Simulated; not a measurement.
# Phonons of ScAs (Fm-3m) against volume, part 2 of 2

Aim: how the phonons of ScAs (Fm-3m) shift with volume, and the thermal expansion that follows.

DFT PBEsol, scalar-relativistic, plane waves, PAW; PAW set soft_1.

So far, highest frequency on the path or at a solved wavevector (cm⁻¹): step 2 (response at finite wavevector) 284; step 4 (phonons at the other volume, volume ratio 0.97) 295.

**5. Relaxing at another volume, volume ratio 1.03**

The volume is scaled by 1.03 and held; symmetry leaves nothing to relax, so this is a single point. The modes can then be followed against volume.

Input file input.yaml:

```yaml
crystal:
  lattice:
    - [0.0, 2.7319042698, 2.7319042698]
    - [2.7319042698, 0.0, 2.7319042698]
    - [2.7319042698, 2.7319042698, 0.0]
  atoms:
    - { symbol: Sc, position: [0.0, 0.0, 0.0] }
    - { symbol: As, position: [0.5, 0.5, 0.5] }
kpoints:
  mp_grid: { grid: [16, 16, 16] }
hamiltonian:
  xc: pbesol
  pseudopotentials: { kind: paw, paw: { folder: soft_1 }, xc_functional: pbe }
scf:
  occupations: { method: methfessel_paxton, width: 0.2 }
output:
  forces: true
  stress: true
  eigenvalues: true
```

On the command line:

```console
$ dft run input.yaml --threads 4 --pin off --max-ram 10240MiB --backend cpu --events-out ev --progress --plain --runs-dir out
```

Numbers of over 12 decimals in the logs are rounded to 6 here.

The log of the run:

```text
[...]
Crystal: 2 atoms, lattice volume = 40.778 Å³
Basis set: ecut = 420 eV, 821 PW (Γ), exchange–correlation on 54×54×54 points (8 copies of the dense FFT grid, shifted against one another)
Bands: 17, of which v1, the nominal top of the filled ones, is band 13 counted from 1 (12 counted from 0)
Symmetry: 48 space group operations
[...]
k-points: 145 of 4096
[...]
--- Band table (eV; the first three rows and the last of 145) ---
  k-point 0: bands = [... 9 lower, -1.0533, 11.5344, 11.5344, 11.5344, 11.5777, 11.5777, 11.5777, 12.0391]
  k-point 1: bands = [... 9 lower, -1.0061, 10.8253, 11.0239, 11.0239, 11.6892, 11.6892, 11.9837, 12.5320]
  k-point 2: bands = [... 9 lower, -0.8675, 9.8942, 10.4361, 10.4361, 11.8162, 11.8162, 12.1931, 13.2672]
  k-point 144: bands = [... 9 lower, 0.6952, 7.5682, 7.5682, 8.1552, 12.8065, 12.8065, 13.4095, 13.5261]
[key lines of the parts left out:]
SCF converged after 8 iterations
Free energy (F): -6927.232916 eV
Fermi energy:    10.589835 eV
P = ⅓ Tr σ = -2.5807 GPa (-25.807 kbar)
```

Wall time 1.5 s (4 threads of Arm Neoverse V2, shared host); peak memory 0.4 GiB; 5.4 s of CPU time.

Numbers from this step:

```
pressure        : -2.581 GPa
volume per atom : 20.39 Å³
```

The run ends at a pressure of -2.58 GPa.

**6. Phonons at the other volume, volume ratio 1.03**

The phonons are repeated at this volume on the same k and q meshes.

input.yaml: that of step 5 with these lines changed.

```diff
@@ -16,4 +16,11 @@
 output:
-  forces: true
-  stress: true
   eigenvalues: true
+phonons:
+  method: dfpt
+  qmesh: [4, 4, 4]
+  temperatures: { t_max: 1000, t_step: 50 }
+  qpath:
+    path:
+      - [[0.0, 0.0, 0.0], [0.5, 0.0, 0.5], [0.625, 0.25, 0.625]]
+      - [[0.375, 0.375, 0.75], [0.0, 0.0, 0.0], [0.5, 0.5, 0.5], [0.5, 0.25, 0.75], [0.5, 0.0, 0.5]]
+    npoints: 10
```

The log of the run:

```text
[...]
Crystal: 2 atoms, lattice volume = 40.778 Å³
Basis set: ecut = 420 eV, 821 PW (Γ), exchange–correlation on 54×54×54 points (8 copies of the dense FFT grid, shifted against one another)
Bands: 17, of which v1, the nominal top of the filled ones, is band 13 counted from 1 (12 counted from 0)
Symmetry: 48 space group operations
k-points: 145 of 4096
[...]
k-point 144: bands = [... 9 lower, 0.6951, 7.5682, 7.5682, 8.1552, 12.8066, 12.8066, 13.4095, 13.5262]
[...]
ASR residual: 4.566e-5 → 0.000e0 eV/Å²; symmetrization residual: 1.307e-6 eV/Å²
  ASR residual per site (eV/Å²): 3.29e-5 4.57e-5
  Γ frequencies (cm⁻¹): 0.00 0.00 0.00 234.74 234.74 234.74
--- Phonons (arbitrary-q DFPT): 8 irreducible q on the 4×4×4 mesh ---
[...]
interpolated dispersion: 62 rows × 6 modes
[...]
[key lines of the parts left out:]
SCF converged after 10 iterations
Free energy (F): -6927.232916 eV
Fermi energy:    10.589841 eV
```

It took 10 min on 4 threads; peak memory 5.6 GiB; 39 min of CPU time.

This step gave:

| Quantity | Value |
| --- | --- |
| sum-rule residual before enforcement | 4.57e-5 eV/Å² |
| highest frequency on the path or at a solved wavevector | 274.6 cm⁻¹ |
| mean frequency | 180.1 cm⁻¹ |
| Debye temperature (second moment) | 349 K |
| logarithmic mean frequency | 170.6 cm⁻¹ |
| highest optical mode at the zone centre (no LO-TO term) | 234.7 cm⁻¹ |
| lowest optical zone-centre mode | 234.7 cm⁻¹ |
| lowest mode on the q mesh (acoustic modes at Γ apart) | 75.81 cm⁻¹ |
| zero-point energy per atom | 33.49 meV |
| heat capacity at 300 K | 23.34 J/(mol atoms K) |
| vibrational entropy at 300 K | 30.77 J/(mol atoms K) |

The highest optical mode at the zone centre (no LO-TO term) is 234.7 cm⁻¹, -14.6 cm⁻¹ against the base run.

**7. Grüneisen parameters**

The Grüneisen parameter of a mode is minus the logarithmic change of its frequency with volume, −d ln ω / d ln V; weighted by heat capacity it gives the expansion.

Numbers from this step:

```yaml
bulk_modulus: 92.9 GPa
```

Phonon branches along the path, in cm⁻¹:

| point | branch 1 | branch 2 | branch 3 | branch 4 | branch 5 | branch 6 |
| --- | --- | --- | --- | --- | --- | --- |
| Γ | 0 | 0 | 0 | 249 | 249 | 249 |
| halfway | 76 | 76 | 174 | 228 | 248 | 248 |
| X | 108 | 108 | 126 | 234 | 234 | 253 |
| halfway | 118 | 124 | 126 | 231 | 243 | 252 |
| U | 123 | 143 | 157 | 220 | 252 | 257 |
| jump to K | 123 | 143 | 157 | 220 | 252 | 257 |
| halfway | 85 | 129 | 165 | 218 | 250 | 262 |
| Γ | 0 | 0 | 0 | 249 | 249 | 249 |
| halfway | 99 | 99 | 137 | 232 | 232 | 276 |
| L | 170 | 170 | 192 | 192 | 204 | 283 |
| halfway | 147 | 150 | 183 | 208 | 237 | 268 |
| W | 120 | 120 | 188 | 230 | 250 | 250 |
| halfway | 112 | 126 | 147 | 236 | 242 | 252 |
| X | 108 | 108 | 126 | 234 | 234 | 253 |

The same for volume x 0.97:

| point | branch 1 | branch 2 | branch 3 | branch 4 | branch 5 | branch 6 |
| --- | --- | --- | --- | --- | --- | --- |
| Γ | 0 | 0 | 0 | 264 | 264 | 264 |
| X | 109 | 109 | 126 | 251 | 251 | 270 |
| U | 123 | 148 | 162 | 235 | 269 | 272 |
| K | 123 | 148 | 162 | 235 | 269 | 272 |
| Γ | 0 | 0 | 0 | 264 | 264 | 264 |
| L | 178 | 178 | 205 | 205 | 212 | 294 |
| W | 121 | 121 | 195 | 243 | 267 | 267 |
| X | 109 | 109 | 126 | 251 | 251 | 270 |

The same for volume x 1.03:

| point | branch 1 | branch 2 | branch 3 | branch 4 | branch 5 | branch 6 |
| --- | --- | --- | --- | --- | --- | --- |
| Γ | 0 | 0 | 0 | 235 | 235 | 235 |
| X | 106 | 106 | 126 | 218 | 218 | 236 |
| U | 123 | 138 | 153 | 205 | 235 | 243 |
| K | 123 | 138 | 153 | 205 | 235 | 243 |
| Γ | 0 | 0 | 0 | 235 | 235 | 235 |
| L | 162 | 162 | 179 | 179 | 197 | 273 |
| W | 120 | 120 | 180 | 218 | 234 | 234 |
| X | 106 | 106 | 126 | 218 | 218 | 236 |

The first set of phonon branches as a text plot (rows in cm⁻¹):

```
    289 |                                     ****
    276 |                                   **    ****
    264 |                  *    ****      **          ***
    252 |*******    **********************               ********
    240 |    ** ********          ***     **          ***   *****
    227 |      * *     ***       *          **      **   ***
    215 |       *         **    *             *    *   **
    203 |                   ****               **** ***
    190 |       *           ****               * ***   *****
    178 |      * *         *                  *    ****
    166 |                   *** *               *****       *
    154 |         **     ***   *             * *     **      *
    141 |    **         ***      *          *         **      *
    129 |           *******     *             *         *   *****
    117 |   *          *   **              * *           *******
    104 |         *****      **  ***        *                  **
     92 |        *             *          *
     80 |  *   **               * ***      *
     68 |    **                  *        *
     55 |   *                     ***    *
     43 | **                        **   *
     31 |                            *  *
     18 | *                          *  *
      6 |*                            **
         Γ           X  U|K            Γ         L        W     X
```

Mode Grueneisen parameter -dln(w)/dln(V), modes matched by rank; at Γ the acoustic branches take the value of a neighbouring point of the path. The mode Grüneisen parameters at the labelled points ():

| point | branch 1 | branch 2 | branch 3 | branch 4 | branch 5 | branch 6 |
| --- | --- | --- | --- | --- | --- | --- |
| Γ | 0.00 | 0.00 | 1.97 | 1.99 | 1.99 | 1.99 |
| halfway | 0.20 | 0.20 | 1.88 | 1.41 | 2.07 | 2.07 |
| X | 0.43 | 0.43 | -0.04 | 2.34 | 2.34 | 2.27 |
| halfway | 0.70 | 0.61 | 0.01 | 2.32 | 2.14 | 2.26 |
| U | 0.08 | 1.11 | 0.89 | 2.30 | 2.25 | 1.84 |
| jump to K | 0.08 | 1.11 | 0.89 | 2.30 | 2.25 | 1.84 |
| halfway | -0.02 | 2.22 | 1.47 | 1.95 | 2.01 | 1.27 |
| Γ | 0.00 | 2.19 | 1.29 | 1.99 | 1.99 | 1.99 |
| halfway | 1.82 | 1.82 | 1.14 | 2.01 | 2.01 | 1.27 |
| L | 1.61 | 1.61 | 2.23 | 2.23 | 1.18 | 1.23 |
| halfway | 0.97 | 0.98 | 1.51 | 2.19 | 2.03 | 1.61 |
| W | 0.15 | 0.15 | 1.38 | 1.78 | 2.21 | 2.21 |
| halfway | 0.28 | 0.04 | 1.07 | 2.06 | 2.24 | 2.25 |
| X | 0.43 | 0.43 | -0.04 | 2.34 | 2.34 | 2.27 |

The mode Grüneisen parameters as a text plot (rows in ):

```
   2.29 |         **********     *                 *         ****
   2.19 |        *         **   * ******         ** ***  *****
   2.09 |      **      *     ***               **      ***    *
   1.99 |******         *       ***************      **      *
   1.89 |  *   **        *   ***     *  *       * * *   **  *
   1.79 |                 *  **          * *****          **
   1.70 |                  *        *    **     *  *   *
   1.60 |   *               *           * *      ** ***
   1.50 |                    ** ****              ** ***
   1.40 |    ***            *  *  **       *    *   *   ****
   1.30 |       *          **  ***  ****    *     **        *
   1.20 |                                    *****   *       *
   1.10 |                 *                **
   1.00 |                * *            ***           *
   0.90 |                 *                                   *
   0.80 |        *       *                             *
   0.70 |              **                              *
   0.60 |              *                                       *
   0.51 |         **  *                                 *       *
   0.41 |         ****                                         **
   0.31 |        *                                            *
   0.21 |      **       *                                * ***
   0.11 |   ***     *    ****                             ****
   0.01 |***         ***     **** ******                      ***
         Γ           X  U|K            Γ         L        W     X
```

(dS/dlnV)/C_V. Thermodynamic Grueneisen parameter against temperature:

| temperature (K) | thermodynamic Grueneisen parameter |
| --- | --- |
| 50 | 1.06 |
| 100 | 1.34 |
| 150 | 1.42 |
| 200 | 1.45 |
| 250 | 1.47 |
| 300 | 1.47 |
| 350 | 1.48 |
| 400 | 1.48 |
| 450 | 1.48 |
| 500 | 1.48 |
| 550 | 1.49 |
| 600 | 1.49 |
| 650 | 1.49 |
| 700 | 1.49 |
| 750 | 1.49 |
| 800 | 1.49 |
| 850 | 1.49 |
| 900 | 1.49 |
| 950 | 1.49 |
| 1000 | 1.49 |

Gamma C_V/(B V) at the static volume. Table of volume expansion by temperature:

| temperature (K) | volume expansion (1e-6/K) |
| --- | --- |
| 50 | 4.59 |
| 100 | 17.1 |
| 150 | 24.3 |
| 200 | 27.8 |
| 250 | 29.7 |
| 300 | 30.8 |
| 350 | 31.5 |
| 400 | 32.0 |
| 450 | 32.3 |
| 500 | 32.5 |
| 550 | 32.7 |
| 600 | 32.8 |
| 650 | 33.0 |
| 700 | 33.0 |
| 750 | 33.1 |
| 800 | 33.1 |
| 850 | 33.2 |
| 900 | 33.2 |
| 950 | 33.3 |
| 1000 | 33.3 |

**8. Results**

```json
{"bulk modulus": "92.9 GPa", "thermodynamic Grüneisen parameter at 300 K": "1.473", "volume expansion at 300 K, estimated": "30.81 × 10⁻⁶ K⁻¹"}
```

**Reading.** By this estimate the volume grows by 30.8 × 10⁻⁶ per kelvin at 300 K. The highest optical mode at Γ goes from 264 to 235 cm⁻¹ as the cell grows, a Grüneisen parameter of 1.99. Mode parameters on the path run from -0.05 to 2.3, with a median of 1.7. Branches are matched by rank, so values near crossings are rough. The expansion is the Grüneisen estimate at the static volume, with the static bulk modulus. With no gap, or one that is small against the smearing, the frequencies hang on the k mesh and the smearing, most of all near Kohn anomalies. The PAW files were made for PBE and serve the other functionals too.

[Logs are printed without paths, hosts, clocks, repeated set-up lines and the standing remarks that a program may print on its own settings, such as how far it seeks lower states.]

[Hosts, paths, dates, database ids (printed as entryN), source tags and the programs' standing remarks are cut or masked in the printed files.]
